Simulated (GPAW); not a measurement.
CsPbBr3 (Pm-3m), treated twice.

It takes space group Pm-3m (No. 221, cubic). The conventional cell has a = 5.949 Å, b = 5.949 Å, c = 5.949 Å, α = 90.00°, β = 90.00°, γ = 90.00°. Nearest to Cs lie 12 Br at 4.21 Å. Nearest to Pb lie 6 Br at 2.97 Å. Nearest to Br lie 2 Pb at 2.97 Å and 4 Cs at 4.21 Å. Farther neighbours and most contacts between anions are not listed.

```xyz
5
Lattice="5.9486 0.0000 0.0000 0.0000 5.9486 0.0000 0.0000 0.0000 5.9486" Properties=species:S:1:pos:R:3 pbc="T T T"
Cs    0.0000    0.0000    0.0000
Pb    2.9743    2.9743    2.9743
Br    2.9743    2.9743    0.0000
Br    2.9743    0.0000    2.9743
Br    0.0000    2.9743    2.9743
```

The cell and positions are those that the Materials Project relaxed with its own functionals (PBE, PBE+U or r2SCAN), kept fixed. Spin-orbit coupling is left out unless a run names it.

The first (GPAW, G0W0 on LDA, PAW, 4×4×4 mesh, 342 bands, screening to 80 eV, Godby-Needs plasmon pole) moved the gap on the mesh from 1.48 eV to 2.37 eV.

Question: What gap does the second give (GPAW, G0W0 with rALDA vertex on LDA, PAW, 4×4×4 mesh, 158 bands, screening to 48 eV, Godby-Needs plasmon pole)?

2.43 eV, that is +0.06 eV from the first. 

These stock PAW sets were not made for GW; the filled d or f shell of Br lies in the frozen core, which bears on start and correction.

In the G0W0 with rALDA vertex run levels were corrected at 2 k points alone, so a gap called «on the mesh» is the least over those, and an edge elsewhere would be missed.

Measured cost of this study's runs, whether or not they are used above (GPAW, LDA, CsPbBr3, 5 atoms, k-mesh 4×4×4, cutoff 450 eV), all on 4 MPI ranks of Arm Neoverse V1, shared host:

| run | bands | screening cutoff | frequencies | wall time |
| --- | --- | --- | --- | --- |
| states at fixed density | 352 | – | – | 4.6 min |
| GW | 342 | 80 eV | plasmon pole | 33 min |
| GW | 158 | 48 eV | plasmon pole | 7 min |

Each time is that of one step. Some steps read the files of earlier runs, which need not all be listed here.

[Paths, hosts, dates, memory and timing lines, banners, echoed tables and standing remarks are left out of the program output.]

[Logs are printed without paths, hosts, clocks, repeated set-up lines and the standing remarks that a program may print on its own settings, such as how far it seeks lower states.]

[Runs of the session that timed out or met a known fault of the program may be left out.]

[Hosts, paths, dates, database ids (printed as entryN), source tags and the programs' standing remarks are cut or masked in the printed files.]
